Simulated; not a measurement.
## From LDA to G0W0: ZrO2 (P2_1/c)

How far does one-shot GW move the LDA gap of ZrO2 (P2_1/c)?

Method: LDA, then G0W0 on it, plane waves, PAW.

**What was measured.**

- Gap 4.85 eV: direct optical gap from Tauc plot, main transition; UV-vis diffuse reflectance, Tauc plot; powder (white zirconia pyrolysed in air at 1400 C, pure monoclinic) (“Dominating role of crystal structure over defect chemistry in black and white zirconia on visible light photocatalytic activity”, 2018, pmc:5882956).

- Gap 4.61 eV: direct optical gap from Tauc plot, main transition; UV-vis diffuse reflectance, Tauc plot; powder (white zirconia pyrolysed in air at 900 C, about 1% tetragonal, some free carbon) (“Dominating role of crystal structure over defect chemistry in black and white zirconia on visible light photocatalytic activity”, 2018, pmc:5882956).

## 1. The structure

Symmetry: P2_1/c, No. 14, monoclinic system. Conventional cell: a = 5.149 Å, b = 5.202 Å, c = 5.323 Å, α = 90.00°, β = 99.16°, γ = 90.00°. Zr has 7 O at 2.05 to 2.27 Å nearest. Nearest to O lie 4 Zr at 2.15 to 2.27 Å. Nearest to O lie 3 Zr at 2.05 to 2.16 Å. Farther neighbours and most contacts between anions are not listed.

The cell and positions come from the Crystallography Open Database and are kept as given unless a step says otherwise. The default PAW set here is soft_2. Its files were made with PBE.

## 2. Bands along the symmetry lines

Levels along a band path and on the mesh show where this functional puts the band edges.

This step: DFT, LDA, plane waves, PAW.

File input.yaml:

```yaml
crystal:
  lattice:
    - [5.1487, 0.0, 0.0]
    - [0.0, 5.2023, 0.0]
    - [-0.8477618041, 0.0, 5.2551587544]
  atoms:
    - { symbol: Zr, position: [0.2762, 0.0397, 0.209] }
    - { symbol: Zr, position: [0.7238, 0.5397, 0.291] }
    - { symbol: Zr, position: [0.7238, 0.9603, 0.791] }
    - { symbol: Zr, position: [0.2762, 0.4603, 0.709] }
    - { symbol: O, position: [0.449, 0.7559, 0.4792] }
    - { symbol: O, position: [0.551, 0.2559, 0.0208] }
    - { symbol: O, position: [0.551, 0.2441, 0.5208] }
    - { symbol: O, position: [0.449, 0.7441, 0.9792] }
    - { symbol: O, position: [0.0694, 0.3315, 0.3463] }
    - { symbol: O, position: [0.9306, 0.8315, 0.1537] }
    - { symbol: O, position: [0.9306, 0.6685, 0.6537] }
    - { symbol: O, position: [0.0694, 0.1685, 0.8463] }
kpoints:
  mp_grid: { grid: [4, 4, 4] }
  band_path:
    path:
      - [0.0, 0.0, 0.0]
      - [0.0, 0.5, 0.0]
      - [0.0, 0.5, 0.5]
      - [0.0, 0.0, 0.5]
      - [0.0, 0.0, 0.0]
      - [-0.5, 0.0, 0.5]
      - [-0.5, 0.5, 0.5]
      - [0.0, 0.5, 0.0]
      - [-0.5, 0.5, 0.0]
      - [-0.5, 0.0, 0.0]
      - [0.0, 0.0, 0.0]
    npoints: 10
hamiltonian:
  xc: lda
scf:
  occupations: { method: fermi_dirac, width: 0.02 }
  n_extra_bands: 8
output:
  eigenvalues: true
```

The run is started by

```
> dft run input.yaml --threads 32 --pin off --max-ram 129024MiB --backend cuda --events-out ev --progress --plain --runs-dir out --devices 1 --max-vram 157GiB  # rebuilt from the run's record
```

Numbers of over 12 decimals in the logs are rounded to 6 here.

Log:

```text
scf.n_extra_bands = 8 over 48 filled bands (N_el = 96.0): the run solves 56 bands
GPUs: using 1 of 1 available (devices: 1).
Engine: dft, aarch64-unknown-linux-gnu
Pseudopotentials: kind: paw
Pseudopotential: Zr, paw, valence charge 12, recommended cutoff 420 eV (normal), Zr.paw
Pseudopotential: O, paw, valence charge 6, recommended cutoff 420 eV (normal), O.paw
Functional definition: SPW92
  exchange = slater_x
  correlation = pw_c
device memory: the entry about to start is reckoned to put 3.0 GiB on a device that reports 182.5 GiB free (of which the cap on the GPU budget leaves the run 157.0 GiB)
GPU FFT provider: cuFFT
GPU libraries: cuBLAS 13.8.1, cuFFT 12.4.0, cuSOLVER 12.3.2
GPU matrix products: emulated (plane waves: as basis.precision tells), large ones in fixed point in workspaces of 1.00 GiB
Crystal: 12 atoms, lattice volume = 140.760 Å³
Basis set: ecut = 420 eV, 2755 PW (Γ)
Bands: 56, of which v1, the nominal top of the filled ones, is band 48 counted from 1 (47 counted from 0)
Symmetry: 4 space group operations
Space group: P21/c (ITA 14), of the structure as read, at distance tolerance 5.2e-5 Å
k-points: 30 of 64
Non-local potential: Zr, projectors of the file, l = 0: 3, l = 1: 2, l = 2: 2, l = 3: 2
Non-local potential: O, projectors of the file, l = 0: 2, l = 1: 2, l = 2: 1
PAW form: soft (Blöchl's): semilocal exchange-correlation on the pseudo side does not see the compensation charge
PAW frozen core: Zr, regenerated for the run's functional, and the local potential with it (the file was generated under x = pbe(κ = 0.804, μ = 0.219515), c = pbe(β = 0.066725))
PAW frozen core: O, regenerated for the run's functional, and the local potential with it (the file was generated under x = pbe(κ = 0.804, μ = 0.219515), c = pbe(β = 0.066725))
PAW one-centre angular grid: Zr, 590 points (default); XC on 64 Gauss nodes
PAW one-centre angular grid: O, 110 points (default); XC on 64 Gauss nodes
Initial density: superposition of atomic densities (neutral atoms: chi_scale 0, normalization atom), corrected by the library's trained network
Initial wavefunctions: pseudopotential atomic-orbital guess
GPU buffer pool allocated for 46656 grid points (all kernels)
GPU transforms: local potential and band sums: pruned to the plane-wave sphere, on 36×36×36
Functional: x = slater, c = lda
SCF iter   1: F=—  HF=-20774.584396 eV  |F-HF|=—  |Δ(HF+E_count)|=         —  Δρ=1.91e-2  dr2=4.64e-1  ethr=1.77e-3  ⟨swp⟩=7.1  Hψ=5979  notcnv=0
preconditioner: auto → Resta (q_TF=auto, 2.560 Å⁻¹)  ε∞=4.4  [insulator: Δε(μ)=3.340 eV  Ē_g=15.949 eV  σ=0.020 eV  W_gap=1.00  n_scr=34 (ndim 8)  ℏωp=29.4 eV  f_vac=0.028  D(μ)=0.00/eV (n_scr^D=0)  ε∞_Penn≈4.4]
SCF iter   2: F=—  HF=-20774.482706 eV  |F-HF|=—  |Δ(HF+E_count)|=   1.02e-1  Δρ=6.33e-3  dr2=2.59e-2  ethr=4.83e-4  ⟨swp⟩=2.0  Hψ=2966  notcnv=0  defer=120
SCF iter   3: F=—  HF=-20774.476781 eV  |F-HF|=—  |Δ(HF+E_count)|=   5.92e-3  Δρ=2.65e-3  dr2=5.21e-3  ethr=2.70e-5  ⟨swp⟩=2.0  Hψ=2583  notcnv=0  defer=120
SCF iter   4: F=—  HF=-20774.475583 eV  |F-HF|=—  |Δ(HF+E_count)|=   1.20e-3  Δρ=5.00e-4  dr2=3.41e-4  ethr=5.42e-6  ⟨swp⟩=2.4  Hψ=2465  notcnv=0  defer=120
SCF iter   5: F=—  HF=-20774.475322 eV  |F-HF|=—  |Δ(HF+E_count)|=   2.61e-4  Δρ=2.00e-4  dr2=5.36e-5  ethr=3.55e-7  ⟨swp⟩=2.0  Hψ=2442  notcnv=0  defer=120
SCF iter   6: F=—  HF=-20774.475712 eV  |F-HF|=—  |Δ(HF+E_count)|=   3.90e-4  Δρ=3.75e-5  dr2=2.61e-6  ethr=5.58e-8  ⟨swp⟩=2.0  Hψ=2267  notcnv=0  defer=120
SCF iter   7: F=—  HF=-20774.475713 eV  |F-HF|=—  |Δ(HF+E_count)|=   3.55e-7  Δρ=8.59e-6  dr2=1.49e-7  ethr=2.71e-9  ⟨swp⟩=2.6  Hψ=2443  notcnv=0  defer=120
SCF iter   8: F=-20774.475713 eV  HF=-20774.475713 eV  |F-HF|=2.69e-10  |Δ(HF+E_count)|=   2.61e-8  Δρ=1.41e-6  dr2=3.44e-9  ethr=1.04e-10  ⟨swp⟩=8.1  Hψ=4456  notcnv=0
SCF 1 converged in 8 iterations: F = -20774.475713 eV  dr2 = 3.44e-9
  greatest PAW one-centre occupation: 0.997 electrons in one spin orbital (limit 2), on the Zr atom at site 3 (counted from 0), in its partial waves of l = 0
device memory: the entry about to start is reckoned to put 9.4 GiB on a device that reports 182.5 GiB free (of which the cap on the GPU budget leaves the run 157.0 GiB)
NSCF: frozen V_eff on 101 k-points, pencils in batches of 32, up to order 248
SCF converged after 8 iterations
Free energy (F): -20774.475713 eV
Harris-Foulkes:  -20774.475713 eV  (|F-HF|=2.69e-10)
Internal energy: -20774.475713 eV  (E = F + TS)
E sigma→0 (E₀):  -20774.475713 eV
Fermi energy:    11.937351 eV
--- Per-component energies (eV) ---
  E_band       = -389.727280
  E_kinetic    = 2738.931619
  E_local      = -5093.099959  (includes V_loc(G=0)·N_el)
  E_nonlocal   = 717.734085
  E_hartree    = 1693.364862
  E_xc         = -1229.671550
  E_vxc        = -1518.326569  (∫ρ·V_xc dr)
  E_paw        = -12568.821748  (= ΣΔE_a)
  E_vpaw       = -621.716500  (= ΣTr[D̂ρ^β])
  E_aug_tail   = 0.020295  (compensation charges beyond the density's cutoff)
  E_ewald      = -7035.190292
  E_core_change = 2.256976  (= ΣΔE_core)
  E_smearing   = -0.000000  (= −TS)
  E_closure    = 0.000000  (closes the sum)
  Σ components = -20774.475713   (vs F -20774.475713, Δ=0.00e0)
--- Band table (eV; the first three rows and the last of 30) ---
  k-point 0: bands = [... 44 lower, 9.5549, 9.6490, 9.9386, 10.1581, 14.0687, 14.4486, 14.7156, 14.9927, ... 4 higher]
  k-point 1: bands = [... 44 lower, 9.5098, 9.5838, 9.7672, 9.9174, 14.1467, 14.4757, 14.4804, 14.9151, ... 4 higher]
  k-point 2: bands = [... 44 lower, 9.3969, 9.3969, 9.6873, 9.6873, 14.3162, 14.3162, 14.6166, 14.6166, ... 4 higher]
  k-point 29: bands = [... 44 lower, 9.1396, 9.1396, 9.4514, 9.4514, 14.1409, 14.1409, 14.6873, 14.6873, ... 4 higher]
```

Run time: 1.9 s. Hardware: 1 × NVIDIA GB200 with 32 threads of Arm Neoverse V2, shared host; peak memory 1.1 GiB; 4.2 s of CPU time.

Reading the cycles: dr2 is the Hartree energy of the density residual (eV), the measure of convergence; HF is the Harris–Foulkes estimate of the energy, which meets the free energy F at convergence.

Numbers from this step:

```yaml
filled_bands: 48
gap: 3.555 eV
valence_top_at: Γ
conduction_bottom_at: Y_2
least_direct_gap: 3.629 eV
```

Over mesh and path the gap is 3.555 eV, from k = Γ to k = (-0.500, 0.000, 0.000). The least direct gap found is 3.629 eV, at k = (-0.500, 0.000, 0.000).

The electronic bands at the labelled points (eV, zero at the top of the highest nominally filled band):

| point | band 45 | band 46 | band 47 | band 48 | band 49 | band 50 | band 51 | band 52 |
| --- | --- | --- | --- | --- | --- | --- | --- | --- |
| Γ | -0.60 | -0.51 | -0.22 | 0.00 | 3.91 | 4.29 | 4.56 | 4.83 |
| halfway | -0.86 | -0.76 | -0.29 | -0.21 | 4.33 | 4.42 | 4.61 | 4.69 |
| Z | -0.83 | -0.83 | -0.43 | -0.43 | 4.42 | 4.42 | 4.81 | 4.81 |
| halfway | -0.80 | -0.80 | -0.53 | -0.53 | 4.36 | 4.36 | 4.60 | 4.60 |
| D | -0.90 | -0.90 | -0.65 | -0.65 | 4.27 | 4.27 | 4.42 | 4.42 |
| halfway | -0.77 | -0.77 | -0.60 | -0.60 | 4.18 | 4.18 | 4.56 | 4.56 |
| B | -0.76 | -0.76 | -0.47 | -0.47 | 4.16 | 4.16 | 4.46 | 4.46 |
| halfway | -0.65 | -0.57 | -0.39 | -0.24 | 3.99 | 4.32 | 4.32 | 4.76 |
| Γ | -0.60 | -0.51 | -0.22 | 0.00 | 3.91 | 4.29 | 4.56 | 4.83 |
| halfway | -0.88 | -0.64 | -0.54 | -0.17 | 4.07 | 4.09 | 4.47 | 4.79 |
| A | -0.95 | -0.95 | -0.48 | -0.48 | 3.75 | 3.75 | 4.82 | 4.82 |
| halfway | -0.79 | -0.79 | -0.64 | -0.64 | 3.81 | 3.81 | 4.71 | 4.71 |
| E | -1.02 | -1.02 | -0.71 | -0.71 | 3.98 | 3.98 | 4.53 | 4.53 |
| halfway | -0.99 | -0.99 | -0.61 | -0.61 | 4.16 | 4.16 | 4.72 | 4.72 |
| Z | -0.83 | -0.83 | -0.43 | -0.43 | 4.42 | 4.42 | 4.81 | 4.81 |
| halfway | -0.83 | -0.83 | -0.61 | -0.61 | 4.25 | 4.25 | 4.67 | 4.67 |
| C2 | -0.94 | -0.94 | -0.57 | -0.57 | 4.20 | 4.20 | 4.53 | 4.53 |
| halfway | -0.87 | -0.66 | -0.61 | -0.35 | 3.85 | 4.08 | 4.59 | 4.80 |
| Y2 | -0.72 | -0.56 | -0.42 | -0.07 | 3.55 | 4.45 | 4.49 | 4.67 |
| halfway | -0.69 | -0.56 | -0.50 | -0.04 | 3.88 | 4.15 | 4.48 | 4.70 |
| Γ | -0.60 | -0.51 | -0.22 | 0.00 | 3.91 | 4.29 | 4.56 | 4.83 |

## 3. One-shot GW

G0W0 replaces the xc potential by a self-energy built once from the orbitals of the start. Levels are corrected in the window of bands that the input names, at points of the mesh.

This step: G0W0 on LDA, plane waves, PAW.

Changes to input.yaml since step 2:

```diff
@@ -20,22 +20,12 @@
   mp_grid: { grid: [4, 4, 4] }
-  band_path:
-    path:
-      - [0.0, 0.0, 0.0]
-      - [0.0, 0.5, 0.0]
-      - [0.0, 0.5, 0.5]
-      - [0.0, 0.0, 0.5]
-      - [0.0, 0.0, 0.0]
-      - [-0.5, 0.0, 0.5]
-      - [-0.5, 0.5, 0.5]
-      - [0.0, 0.5, 0.0]
-      - [-0.5, 0.5, 0.0]
-      - [-0.5, 0.0, 0.0]
-      - [0.0, 0.0, 0.0]
-    npoints: 10
 hamiltonian:
   xc: lda
+  pseudopotentials: { kind: paw, source: dft }
 scf:
-  occupations: { method: fermi_dirac, width: 0.02 }
-  n_extra_bands: 8
-output:
-  eigenvalues: true
+  occupations: { method: fixed }
+gw:
+  n_empty_bands: 1916
+  ecut_chi: 330.0
+  qp_bands: [v4, c4]
+  qp_kpoints: band_edges
+  screening: { model: contour_deformation }
```

Log:

```text
GPUs: using 1 of 1 available (devices: 1).
[...]
Crystal: 12 atoms, lattice volume = 140.760 Å³
Basis set: ecut = 930 eV, 9099 PW (Γ)
Bands: 60, of which v1, the nominal top of the filled ones, is band 48 counted from 1 (47 counted from 0)
Symmetry: 4 space group operations
[...]
k-points: 30 of 64
[...]
SCF iter   1: F=—  HF=-20778.100298 eV  |F-HF|=—  |Δ(HF+E_count)|=         —  Δρ=5.31e-2  dr2=3.58e0  ethr=3.10e-3  ⟨swp⟩=3.3  Hψ=5070  notcnv=0  defer=255
[...]
SCF iter   9: F=-20777.012856 eV  HF=-20777.012856 eV  |F-HF|=3.55e-9  |Δ(HF+E_count)|=   5.76e-8  Δρ=4.67e-6  dr2=3.00e-8  ethr=1.04e-10  ⟨swp⟩=11.5  Hψ=8485  notcnv=0
SCF 1 converged in 9 iterations: F = -20777.012856 eV  dr2 = 3.00e-8
[...]
NSCF: frozen V_eff on 30 k-points, pencils in batches of 32, up to order 240
the band table was solved once the SCF had ended and its energy, with any forces and stress, was formed, with the checks that follow a solve (6689 applications of the Hamiltonian). They found nothing against the state; the energy, forces and stress were not computed again (output.eigenvalues in the input reference)
[...]
NSCF: frozen V_eff on 30 k-points
G₀W₀ screening: q 1/30
[... further progress lines ...]
[...]
SCF converged after 9 iterations
[...]
21    52     14.7419   -11.8187    -5.6008   -18.4199  0.7865    15.7544    15.7422  root
    22    45      9.2329   -25.9000     4.0649   -20.8974  0.7511     8.2835     8.2953  root
    22    46      9.2564   -25.6884     4.0154   -20.7802  0.7475     8.3526     8.3636  root
    22    47      9.4931   -25.7220     4.0329   -20.8054  0.7448     8.5984     8.6095  root
    22    48      9.9756   -25.6932     4.0511   -20.7761  0.7412     9.0992     9.1098  root
    22    49     13.6779   -11.1196    -5.2304   -17.2966  0.7996    14.6335    14.6246  root
    22    50     14.1995   -11.1060    -5.5392   -17.6440  0.7947    15.2094    15.1981  root
    22    51     14.6609   -11.4491    -5.5839   -18.0344  0.7918    15.6739    15.6623  root
    22    52     14.8236   -11.4008    -5.7689   -18.2048  0.7887    15.8721    15.8586  root
    23    45      9.1191   -25.4528     4.0421   -20.4988  0.7485     8.1957     8.2073  root
    23    46      9.1191   -25.4528     4.0421   -20.4988  0.7485     8.1957     8.2073  root
    23    47      9.5877   -25.4921     4.0548   -20.5545  0.7426     8.6936     8.7049  root
    23    48      9.5877   -25.4921     4.0548   -20.5545  0.7426     8.6936     8.7049  root
    23    49     13.8242   -11.0171    -5.3552   -17.3419  0.7986    14.8036    14.7937  root
    23    50     13.8242   -11.0171    -5.3552   -17.3419  0.7986    14.8036    14.7937  root
    23    51     14.8917   -11.8890    -5.5714   -18.4620  0.7878    15.9053    15.8933  root
    23    52     14.8917   -11.8890    -5.5714   -18.4620  0.7878    15.9053    15.8933  root
    24    45      9.2035   -25.3870     4.0385   -20.4616  0.7442     8.3050     8.3166  root
    24    46      9.4052   -25.8741     3.9733   -21.0084  0.7500     8.5023     8.5128  root
    24    47      9.4612   -25.5475     4.0081   -20.6457  0.7458     8.5563     8.5675  root
    24    48      9.7177   -25.1835     4.0509   -20.2713  0.7392     8.8454     8.8565  root
    24    49     13.9199   -11.5283    -5.1605   -17.6155  0.7956    14.8552    14.8465  root
    24    50     14.1503   -11.1232    -5.4016   -17.5030  0.7977    15.1386    15.1284  root
    24    51     14.6612   -11.3400    -5.6433   -17.9944  0.7912    15.6846    15.6723  root
    24    52     14.8783   -11.6210    -5.7346   -18.3719  0.7855    15.9078    15.8946  root
    25    45      9.0382   -25.2320     4.0992   -20.2185  0.7442     8.1113     8.1239  root
    25    46      9.2875   -25.8916     4.0552   -20.9110  0.7497     8.3506     8.3621  root
    25    47      9.4388   -25.8330     4.0109   -20.9346  0.7468     8.5404     8.5513  root
    25    48      9.7222   -25.3504     3.9797   -20.5115  0.7424     8.8526     8.8631  root
    25    49     13.8380   -11.3481    -5.1717   -17.4512  0.7971    14.7782    14.7694  root
    25    50     14.3070   -11.0488    -5.5656   -17.6133  0.7939    15.3174    15.3059  root
    25    51     14.3697   -11.1262    -5.4441   -17.5488  0.7965    15.3586    15.3481  root
    25    52     14.9547   -12.0045    -5.6574   -18.6757  0.7859    15.9814    15.9686  root
    26    45      9.2773   -25.9802     4.0489   -21.0046  0.7507     8.3392     8.3507  root
    26    46      9.2773   -25.9802     4.0489   -21.0046  0.7507     8.3392     8.3507  root
    26    47      9.4324   -25.3458     4.0241   -20.4469  0.7427     8.5463     8.5575  root
    26    48      9.4324   -25.3458     4.0241   -20.4469  0.7427     8.5463     8.5575  root
    26    49     13.8861   -10.9181    -5.3507   -17.2349  0.7986    14.8618    14.8521  root
    26    50     13.8861   -10.9181    -5.3507   -17.2349  0.7986    14.8618    14.8521  root
    26    51     14.7804   -11.3038    -5.5551   -17.8497  0.7922    15.7827    15.7712  root
[...]
27    49     14.2668   -11.9578    -5.1298   -18.0055  0.7913    15.1935    15.1846  root
    27    50     14.2668   -11.9578    -5.1298   -18.0055  0.7913    15.1935    15.1846  root
    27    51     14.6045   -11.0583    -5.7305   -17.8140  0.7929    15.6424    15.6297  root
    27    52     14.6045   -11.0583    -5.7305   -17.8140  0.7929    15.6424    15.6297  root
    29    45      9.0511   -25.4324     3.9370   -20.6000  0.7493     8.1446     8.1557  root
    29    46      9.0511   -25.4324     3.9370   -20.6000  0.7493     8.1446     8.1557  root
    29    47      9.3629   -25.7630     4.0357   -20.8209  0.7479     8.4452     8.4566  root
    29    48      9.3629   -25.7630     4.0357   -20.8209  0.7479     8.4452     8.4566  root
    29    49     14.0544   -11.0745    -5.2983   -17.3205  0.7964    15.0117    15.0021  root
    29    50     14.0544   -11.0745    -5.2983   -17.3205  0.7964    15.0117    15.0021  root
    29    51     14.6009   -10.9031    -5.6102   -17.5182  0.7952    15.6175    15.6058  root
    29    52     14.6009   -10.9031    -5.6102   -17.5182  0.7952    15.6175    15.6058  root
```

Wall time 5 min (1 × NVIDIA GB200 with 32 threads); peak memory 26 GiB.

Numbers from this step:

```
bands summed                                    : 1964
RPA ε∞ on this mesh (eigenvalues)               : 4.839, 5.281, 5.298
plane waves in the screening matrix             : 1897
q-points in the mesh                            : 64
G0W0 gap over the corrected points              : 5.363 eV
k of the valence top                            : 0, 0, 0
k of the conduction bottom                      : -0.5, 0, 0
starting gap on the mesh                        : 3.555 eV
Z at the valence top                            : 0.7395
Z at the conduction bottom                      : 0.8009
least direct G0W0 gap over the corrected points : 5.434 eV
```

Over 24 of 30 irreducible mesh points the G0W0 gap is 5.363 eV, from k = Γ to k = (-0.500, 0.000, 0.000). The LDA gap of this run on the mesh is 3.555 eV. The two states that bound the G0W0 gap lie that far apart at the start, so the correction of the gap is 5.363 − 3.555 = +1.808 eV. The start of this run differs from the step before in files (soft_2 PAW and hard PAW) and plane-wave cutoff (420 eV and 930 eV).

Labels follow the order of the start: v1 is the top filled band, c1 the lowest empty one; levels that stay degenerate share a row, the window can cut a multiplet, doubted levels are not marked in this list, bands outside the window were not corrected, and the list may be a part of the corrected levels. The levels before and after the correction (eV, zero at the valence-band top of each column):

```
           conduction bottom  valence top
Kohn-Sham               3.56         0.00
     G0W0               5.36         0.00
```

```
                   level  occupation  energy (eV)
Kohn-Sham           Γ v3           2       -0.508
Kohn-Sham           Γ v2           2       -0.220
Kohn-Sham           Γ v1           2        0.000
Kohn-Sham           Γ c1           0        3.911
Kohn-Sham           Γ c2           0        4.292
Kohn-Sham           Γ c3           0        4.560
Kohn-Sham  (-0.5 0 0) v3           2       -0.562
Kohn-Sham  (-0.5 0 0) v2           2       -0.423
Kohn-Sham  (-0.5 0 0) v1           2       -0.075
Kohn-Sham  (-0.5 0 0) c1           0        3.555
Kohn-Sham  (-0.5 0 0) c2           0        4.452
Kohn-Sham  (-0.5 0 0) c3           0        4.494
     G0W0           Γ v3           2       -0.545
     G0W0           Γ v2           2       -0.252
     G0W0           Γ v1           2        0.000
     G0W0           Γ c1           0        5.735
     G0W0           Γ c2           0        6.220
     G0W0           Γ c3           0        6.403
     G0W0  (-0.5 0 0) v3           2       -0.589
     G0W0  (-0.5 0 0) v2           2       -0.443
     G0W0  (-0.5 0 0) v1           2       -0.071
     G0W0  (-0.5 0 0) c1           0        5.363
     G0W0  (-0.5 0 0) c2           0        6.320
     G0W0  (-0.5 0 0) c3           0        6.354
```

The parts of the quasiparticle energy for the two states that bound the G0W0 gap, in eV on the run's own scale (QP = start + Σx + Σc − Vxc, with Σc at the quasiparticle energy):

```csv
edge,k,band,start,Σx,Σc,Vxc,Z,QP
valence top,Γ,48,10.069,−25.641,4.065,−20.716,0.740,9.210
conduction bottom,"(-0.500, 0.000, 0.000)",49,13.625,−10.993,−5.238,−17.180,0.801,14.573
```

[end of part 1 of 2]

[Paths, hosts, dates, memory and timing lines, banners, echoed tables and standing remarks are left out of the program output.]

[Logs are printed without paths, hosts, clocks, repeated set-up lines and the standing remarks that a program may print on its own settings, such as how far it seeks lower states.]

[Runs of the session that timed out or met a known fault of the program may be left out.]

[Cells called generated may have been cut or substituted from an entry of the Crystallography Open Database or the Materials Project.]

[Hosts, paths, dates, database ids (printed as entryN), source tags and the programs' standing remarks are cut or masked in the printed files.]

[Where an RPA ε∞ is given, it is that of the G0W0 mesh and is not shown converged in it. Names of k-points follow the symmetry that the program found, which can be lower than the space group named. Band edges on a path are those of the sampled points; other points can move an edge, and change direct to indirect where valleys lie close.]

[Hybrid gaps are those of their k-mesh and are not shown converged in it.]
